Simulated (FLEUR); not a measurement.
# CrIr3: which magnetic order is lowest, part 3 of 4

Aim: find out whether CrIr3 carries moments, and which collinear order costs least.

FLEUR MaX-R8.1; PBE; all-electron FLAPW, Dirac cores, scalar-relativistic bands.

So far, largest spin moment in the muffin-tin sphere (μB): step 2 (order 1, typed as ferro +) 1.78; step 3 (start 2: antiferro q=(1/2,1/2,1/2) +-) 1.80.

## 5. Order 4, typed as antiferro q=(0,0,1/2) +-

An opposed order shows whether neighbours prefer unlike signs.

This order needs a doubled cell of 8 atoms. The mesh is halved along the doubled vector, so that both cells sample the same points. The k list default-1 (kpts.xml, not shown) is a Γ-centred 8×8×4 mesh.

inp.xml reads:

```
<?xml version="1.0" encoding="UTF-8" standalone="no"?>
<fleurInput fleurInputVersion="0.39">
   <comment>
      CrIr3
   </comment>
   <calculationSetup>
      <cutoffs Kmax="3.6" Gmax="10.8" GmaxXC="10.8" numbands="0"/>
      <scfLoop itmax="90" minDistance="0.00002" maxIterBroyd="15" imix="Anderson" alpha="0.05" precondParam="0.0" spinf="2.0" sdNocoIR="T"/>
      <coreElectrons ctail="T" frcor="F" kcrel="0" coretail_lmax="0"/>
      <xcFunctional name="pbe" relativisticCorrections="F"/>
      <magnetism jspins="2"/>
      <soc l_soc="F" theta="0.0" phi="0.0" spav="F"/>
      <expertModes spex="0" secvar="F"/>
      <geometryOptimization l_f="F" forcealpha="1.0" forcemix="BFGS" epsdisp="0.00001" epsforce="0.00001"/>
      <ldaU l_linMix="F" mixParam="0.05" spinf="1.0"/>
   </calculationSetup>
   <cell>
      <bzIntegration valenceElectrons="118.0" mode="hist" fermiSmearingEnergy="0.00183747">
         <kPointListSelection listName="default-1"/>
         <xi:include xmlns:xi="http://www.w3.org/2001/XInclude" href="kpts.xml"> </xi:include>
      </bzIntegration>
      <xi:include xmlns:xi="http://www.w3.org/2001/XInclude" href="sym.xml"> </xi:include>
      <bulkLattice scale="1.0">
         <bravaisMatrix>
            <row-1>    7.2076751127272773     0.0000000000000000     0.0000000000000000</row-1>
            <row-2>    0.0000000000000000     7.2076751127272773     0.0000000000000000</row-2>
            <row-3>    0.0000000000000000     0.0000000000000000    14.4153502254545547</row-3>
         </bravaisMatrix>
      </bulkLattice>
   </cell>
   <atomSpecies>
      <species name="Chromium (2.500" element="Cr" atomicNumber="24">
         <mtSphere radius="2.48" gridPoints="819" logIncrement="0.015"/>
         <atomicCutoffs lmax="10" lnonsphr="8"/>
         <electronConfig flipSpins="F">
            <coreConfig>(1s1/2) (2s1/2) (2p1/2) (2p3/2)</coreConfig>
            <valenceConfig>(3s1/2) (3p1/2) (3p3/2) (4s1/2) (3d3/2) (3d5/2)</valenceConfig>
            <stateOccupation state="(4s1/2)" spinUp="0.5" spinDown="0.5"/>
            <stateOccupation state="(3d3/2)" spinUp="1.0" spinDown="1.0"/>
            <stateOccupation state="(3d5/2)" spinUp="2.75" spinDown="0.25"/>
         </electronConfig>
         <energyParameters s="4" p="4" d="3" f="4"/>
         <lo type="SCLO" l="0" n="3" eDeriv="0"/>
         <lo type="SCLO" l="1" n="3" eDeriv="0"/>
      </species>
      <species name="Chromium (-2.500" element="Cr" atomicNumber="24">
         <mtSphere radius="2.48" gridPoints="819" logIncrement="0.015"/>
         <atomicCutoffs lmax="10" lnonsphr="8"/>
         <electronConfig flipSpins="F">
            <coreConfig>(1s1/2) (2s1/2) (2p1/2) (2p3/2)</coreConfig>
            <valenceConfig>(3s1/2) (3p1/2) (3p3/2) (4s1/2) (3d3/2) (3d5/2)</valenceConfig>
            <stateOccupation state="(4s1/2)" spinUp="0.5" spinDown="0.5"/>
            <stateOccupation state="(3d3/2)" spinUp="1.0" spinDown="1.0"/>
            <stateOccupation state="(3d5/2)" spinUp="0.25" spinDown="2.75"/>
         </electronConfig>
         <energyParameters s="4" p="4" d="3" f="4"/>
         <lo type="SCLO" l="0" n="3" eDeriv="0"/>
         <lo type="SCLO" l="1" n="3" eDeriv="0"/>
      </species>
      <species name="Iridium (Ir)" element="Ir" atomicNumber="77">
         <mtSphere radius="2.48" gridPoints="819" logIncrement="0.016"/>
         <atomicCutoffs lmax="10" lnonsphr="8"/>
         <electronConfig flipSpins="F">
            <coreConfig>(1s1/2) (2s1/2) (2p1/2) (2p3/2) (3s1/2) (3p1/2) (3p3/2) (4s1/2) (3d3/2) (3d5/2) (4p1/2) (4p3/2) (5s1/2) (4d3/2) (4d5/2) (4f5/2) (4f7/2)</coreConfig>
            <valenceConfig>(5p1/2) (5p3/2) (6s1/2) (5d3/2) (5d5/2)</valenceConfig>
            <stateOccupation state="(5d3/2)" spinUp="1.400000" spinDown="1.400000"/>
            <stateOccupation state="(5d5/2)" spinUp="2.100000" spinDown="2.100000"/>
         </electronConfig>
         <energyParameters s="6" p="6" d="5" f="5"/>
         <lo type="SCLO" l="1" n="5" eDeriv="0"/>
      </species>
   </atomSpecies>
   <atomGroups>
      <atomGroup species="Chromium (2.500">
         <relPos label="                   1">.0000000000 .0000000000 .0000000000</relPos>
         <force calculate="T" relaxXYZ="TTT"/>
      </atomGroup>
      <atomGroup species="Chromium (-2.500">
         <relPos label="                   2">.0000000000 .0000000000 1.000/2.000</relPos>
         <force calculate="T" relaxXYZ="TTT"/>
      </atomGroup>
      <atomGroup species="Iridium (Ir)">
         <relPos label="                   3">.0000000000 1.000/2.000 1.000/4.000</relPos>
         <relPos label="                   4">.0000000000 1.000/2.000 -1.000/4.000</relPos>
         <relPos label="                   7">1.000/2.000 .0000000000 1.000/4.000</relPos>
         <relPos label="                   8">1.000/2.000 .0000000000 -1.000/4.000</relPos>
         <force calculate="T" relaxXYZ="TTT"/>
      </atomGroup>
      <atomGroup species="Iridium (Ir)">
         <relPos label="                   5">1.000/2.000 1.000/2.000 .0000000000</relPos>
         <force calculate="T" relaxXYZ="TTT"/>
      </atomGroup>
      <atomGroup species="Iridium (Ir)">
         <relPos label="                   6">1.000/2.000 1.000/2.000 1.000/2.000</relPos>
         <force calculate="T" relaxXYZ="TTT"/>
      </atomGroup>
   </atomGroups>
   <output dos="F" band="F" slice="F">
      <bandDOS minEnergy="-.5*Htr" maxEnergy="0.5*Htr" sigma="0.015" storeEVData="T"/>
      <plotting iplot="0" polar="F">
         <plot TwoD="T" vec1="  1.0  0.0  0.0" vec2="  0.0  1.0  0.0" vec3="  0.0  0.0  1.0" zero="  0.0  0.0  0.0" file="plot"/>
      </plotting>
      <moessbauerParams electricFieldGradient="F" isomerShift="F" coreHyperfine="F" valenceHyperfine="F"/>
   </output>
</fleurInput>
```

crystal.txt reads:

```
CrIr3
&input film=F cartesian=F /
3.81413741330  0.00000000000  0.00000000000
0.00000000000  3.81413741330  0.00000000000
0.00000000000  0.00000000000  7.62827482660
1.8897261246
1.0 1.0 1.0

8
24 0.00000000000  0.00000000000  0.00000000000 : 2.500
24 0.00000000000  0.00000000000  0.50000000000 : -2.500
77 0.00000000000  0.50000000000  0.25000000000
77 0.00000000000  0.50000000000  0.75000000000
77 0.50000000000  0.50000000000  0.00000000000
77 0.50000000000  0.50000000000  0.50000000000
77 0.50000000000  0.00000000000  0.25000000000
77 0.50000000000  0.00000000000  0.75000000000

&kpt div1=8 div2=8 div3=4 gamma=T /
```

Launch:

```console
OMP_NUM_THREADS=1 inpgen -f crystal.txt > inpgen.log  # inp.xml is then edited as shown
OMP_NUM_THREADS=1 mpirun -n 4 fleur_MPI > fleur.log
```

Output:

```text
[banner, memory and clock lines left out]
Welcome to FLEUR        (www.flapw.de)
      MaX-Release 8.1          (www.max-centre.eu)

 ========== k-point set info ==========
 Selected k-point list: default-1
 k-point list type: mesh
 0 x 0 x 0
 Number of k points: 48

 [... set-up left out ...]
 Iteration:     1   Distance:      46.01389298 me/bohr^3
 Iteration:     2   Distance:      25.54653483 me/bohr^3
 Iteration:     3   Distance:      17.93873961 me/bohr^3
 Iteration:     4   Distance:      13.80561348 me/bohr^3
 Iteration:     5   Distance:      12.53897337 me/bohr^3
[...]
<sumOfEigenvalues value="   -66913.5843551602">
               <coreElectrons value="-66873.2974554152"/>
               <valenceElectrons value="-40.2868997450"/>
            </sumOfEigenvalues>
         [... left out ...]
            <freeEnergy value="-109250.7015867090"/>
            <extrapolationTo0K value="-109250.7004731918"/>
         </totalEnergy>
         <densityConvergence units="me/bohr^3">
            <chargeDensity spin="1" distance="0.0000102340"/>
            <chargeDensity spin="2" distance="0.0000094195"/>
            <overallChargeDensity distance="0.0000144387"/>
            <spinDensity distance="0.0000133584"/>
         </densityConvergence>
      </iteration>
```

It took 4.5 min on 4 MPI ranks of Intel Xeon Platinum 8488C (Sapphire Rapids), shared host; peak memory 0.53 GiB; 18 min of CPU time.

Numbers from this step:

- free energy: -2972863.0385 eV
- program's band gap on this mesh (in a metal only a level spacing): 8.87e-4 eV
- magnetization: 0 μB
- final state: antiferromagnetic
- largest moment: 1.405 μB

It lies 112 meV a seeded atom over the first start, and its largest moment is 1.41 μB against 1.78 μB.

## 6. Order 5, typed as no spin polarisation

Without spin polarisation no moment can form, so the difference from the other runs is what forming moments gains.

The k list default-1 (kpts.xml, not shown) is a Γ-centred 8×8×8 mesh.

inp.xml reads:

```
<?xml version="1.0" encoding="UTF-8" standalone="no"?>
<fleurInput fleurInputVersion="0.39">
   <comment>
      CrIr3
   </comment>
   <calculationSetup>
      <cutoffs Kmax="3.6" Gmax="10.8" GmaxXC="10.8" numbands="0"/>
      <scfLoop itmax="90" minDistance="0.00002" maxIterBroyd="15" imix="Anderson" alpha="0.05" precondParam="0.0" spinf="2.0" sdNocoIR="T"/>
      <coreElectrons ctail="T" frcor="F" kcrel="0" coretail_lmax="0"/>
      <xcFunctional name="pbe" relativisticCorrections="F"/>
      <magnetism jspins="1"/>
      <soc l_soc="F" theta="0.0" phi="0.0" spav="F"/>
      <expertModes spex="0" secvar="F"/>
      <geometryOptimization l_f="F" forcealpha="1.0" forcemix="BFGS" epsdisp="0.00001" epsforce="0.00001"/>
      <ldaU l_linMix="F" mixParam="0.05" spinf="1.0"/>
   </calculationSetup>
   <cell>
      <bzIntegration valenceElectrons="59.0" mode="hist" fermiSmearingEnergy="0.00183747">
         <kPointListSelection listName="default-1"/>
         <xi:include xmlns:xi="http://www.w3.org/2001/XInclude" href="kpts.xml"> </xi:include>
      </bzIntegration>
      <xi:include xmlns:xi="http://www.w3.org/2001/XInclude" href="sym.xml"> </xi:include>
      <bulkLattice scale="1.0">
         <bravaisMatrix>
            <row-1>    7.2076751127272773     0.0000000000000000     0.0000000000000000</row-1>
            <row-2>    0.0000000000000000     7.2076751127272773     0.0000000000000000</row-2>
            <row-3>    0.0000000000000000     0.0000000000000000     7.2076751127272773</row-3>
         </bravaisMatrix>
      </bulkLattice>
   </cell>
   <atomSpecies>
      <species name="Chromium (Cr)" element="Cr" atomicNumber="24">
         <mtSphere radius="2.48" gridPoints="819" logIncrement="0.015"/>
         <atomicCutoffs lmax="10" lnonsphr="8"/>
         <electronConfig flipSpins="F">
            <coreConfig>(1s1/2) (2s1/2) (2p1/2) (2p3/2)</coreConfig>
            <valenceConfig>(3s1/2) (3p1/2) (3p3/2) (4s1/2) (3d3/2) (3d5/2)</valenceConfig>
            <stateOccupation state="(4s1/2)" spinUp="0.500000" spinDown="0.500000"/>
            <stateOccupation state="(3d3/2)" spinUp="1.000000" spinDown="1.000000"/>
            <stateOccupation state="(3d5/2)" spinUp="1.500000" spinDown="1.500000"/>
         </electronConfig>
         <energyParameters s="4" p="4" d="3" f="4"/>
         <lo type="SCLO" l="0" n="3" eDeriv="0"/>
         <lo type="SCLO" l="1" n="3" eDeriv="0"/>
      </species>
      <species name="Iridium (Ir)" element="Ir" atomicNumber="77">
         <mtSphere radius="2.48" gridPoints="819" logIncrement="0.016"/>
         <atomicCutoffs lmax="10" lnonsphr="8"/>
         <electronConfig flipSpins="F">
            <coreConfig>(1s1/2) (2s1/2) (2p1/2) (2p3/2) (3s1/2) (3p1/2) (3p3/2) (4s1/2) (3d3/2) (3d5/2) (4p1/2) (4p3/2) (5s1/2) (4d3/2) (4d5/2) (4f5/2) (4f7/2)</coreConfig>
            <valenceConfig>(5p1/2) (5p3/2) (6s1/2) (5d3/2) (5d5/2)</valenceConfig>
            <stateOccupation state="(5d3/2)" spinUp="1.400000" spinDown="1.400000"/>
            <stateOccupation state="(5d5/2)" spinUp="2.100000" spinDown="2.100000"/>
         </electronConfig>
         <energyParameters s="6" p="6" d="5" f="5"/>
         <lo type="SCLO" l="1" n="5" eDeriv="0"/>
      </species>
   </atomSpecies>
   <atomGroups>
      <atomGroup species="Chromium (Cr)">
         <relPos label="                   1">.0000000000 .0000000000 .0000000000</relPos>
         <force calculate="T" relaxXYZ="TTT"/>
      </atomGroup>
      <atomGroup species="Iridium (Ir)">
         <relPos label="                   2">.0000000000 1.000/2.000 1.000/2.000</relPos>
         <relPos label="                   3">1.000/2.000 1.000/2.000 .0000000000</relPos>
         <relPos label="                   4">1.000/2.000 .0000000000 1.000/2.000</relPos>
         <force calculate="T" relaxXYZ="TTT"/>
      </atomGroup>
   </atomGroups>
   <output dos="F" band="F" slice="F">
      <bandDOS minEnergy="-.5*Htr" maxEnergy="0.5*Htr" sigma="0.015" storeEVData="T"/>
      <plotting iplot="0" polar="F">
         <plot TwoD="T" vec1="  1.0  0.0  0.0" vec2="  0.0  1.0  0.0" vec3="  0.0  0.0  1.0" zero="  0.0  0.0  0.0" file="plot"/>
      </plotting>
      <moessbauerParams electricFieldGradient="F" isomerShift="F" coreHyperfine="F" valenceHyperfine="F"/>
   </output>
</fleurInput>
```

crystal.txt reads:

```
CrIr3
&input film=F cartesian=F /
3.81413741330  0.00000000000  0.00000000000
0.00000000000  3.81413741330  0.00000000000
0.00000000000  0.00000000000  3.81413741330
1.8897261246
1.0 1.0 1.0

4
24 0.00000000000  0.00000000000  0.00000000000
77 0.00000000000  0.50000000000  0.50000000000
77 0.50000000000  0.50000000000  0.00000000000
77 0.50000000000  0.00000000000  0.50000000000

&kpt div1=8 div2=8 div3=8 gamma=T /
```

Output:

```text
[banner, memory and clock lines left out]
Welcome to FLEUR        (www.flapw.de)
      MaX-Release 8.1          (www.max-centre.eu)

 ========== k-point set info ==========
 Selected k-point list: default-1
 k-point list type: mesh
 0 x 0 x 0
 Number of k points: 36

 [... set-up left out ...]
 Iteration:     1   Distance:      45.83644167 me/bohr^3
 Iteration:     2   Distance:      27.63243940 me/bohr^3
 Iteration:     3   Distance:      29.84653257 me/bohr^3
 Iteration:     4   Distance:      29.52286945 me/bohr^3
 Iteration:     5   Distance:      11.36683492 me/bohr^3
[...]
<FermiEnergy value="0.5405605387" units="Htr"/>
         [... left out ...]
         <totalEnergy value="   -54625.3460764472" units="Htr">
            <sumOfEigenvalues value="   -33457.0761552516">
               <coreElectrons value="-33436.8879876860"/>
               <valenceElectrons value="-20.1881675655"/>
            </sumOfEigenvalues>
         [... left out ...]
            <freeEnergy value="-54625.3477563686"/>
            <extrapolationTo0K value="-54625.3469164079"/>
         </totalEnergy>
         <densityConvergence units="me/bohr^3">
            <chargeDensity spin="1" distance="0.0000177060"/>
         </densityConvergence>
      </iteration>
```

The job ended after 21 s (4 MPI ranks; peak memory 0.23 GiB).

Numbers from this step:

| Item | Value |
| --- | --- |
| free energy | -1486431.4366 eV |
| program's band gap on this mesh (in a metal only a level spacing) | 0.004470 eV |
| final state | non-magnetic (no spin polarisation) |

It lies 195 meV a seeded atom over the first start.

## 7. The states side by side

Free energies are divided by the number of seeded atoms, so that cells of unlike size compare. Wavevectors q in the names are fractions of the primitive cell's reciprocal vectors.

Orders:

| start | final state | typed order kept | energy over the lowest (meV a seeded atom) | largest sphere moment (μB) | net moment (μB a primitive cell) | mesh matched | CPU time (s) |
| --- | --- | --- | --- | --- | --- | --- | --- |
| ferro + | ferromagnetic, with opposed induced moments | yes | 0 | 1.777 | 1.239 | yes | 160.5 |
| antiferro q=(1/2,1/2,1/2) +- | antiferromagnetic | yes | 76.49 | 1.797 | 0 | yes | 973.5 |
| antiferro q=(0,0,1/2) +- | antiferromagnetic | yes | 112.2 | 1.405 | 0 | yes | 1086 |
| no spin polarisation | non-magnetic | - | 194.9 | 0 | 0 | yes | 84.79 |

(Part 3 of 4 ends here.)

[Logs and program files are shortened in this print: banners, set-up blocks, solver, clock and traceback lines can be left out without a mark of their own.]

[Logs are printed without paths, hosts, clocks, repeated set-up lines and the standing remarks that a program may print on its own settings, such as how far it seeks lower states.]

[Hosts, paths, dates, database ids (printed as entryN), source tags and the programs' standing remarks are cut or masked in the printed files.]

[Where a cell is said to come from a database of computed structures, the database is the Materials Project.]
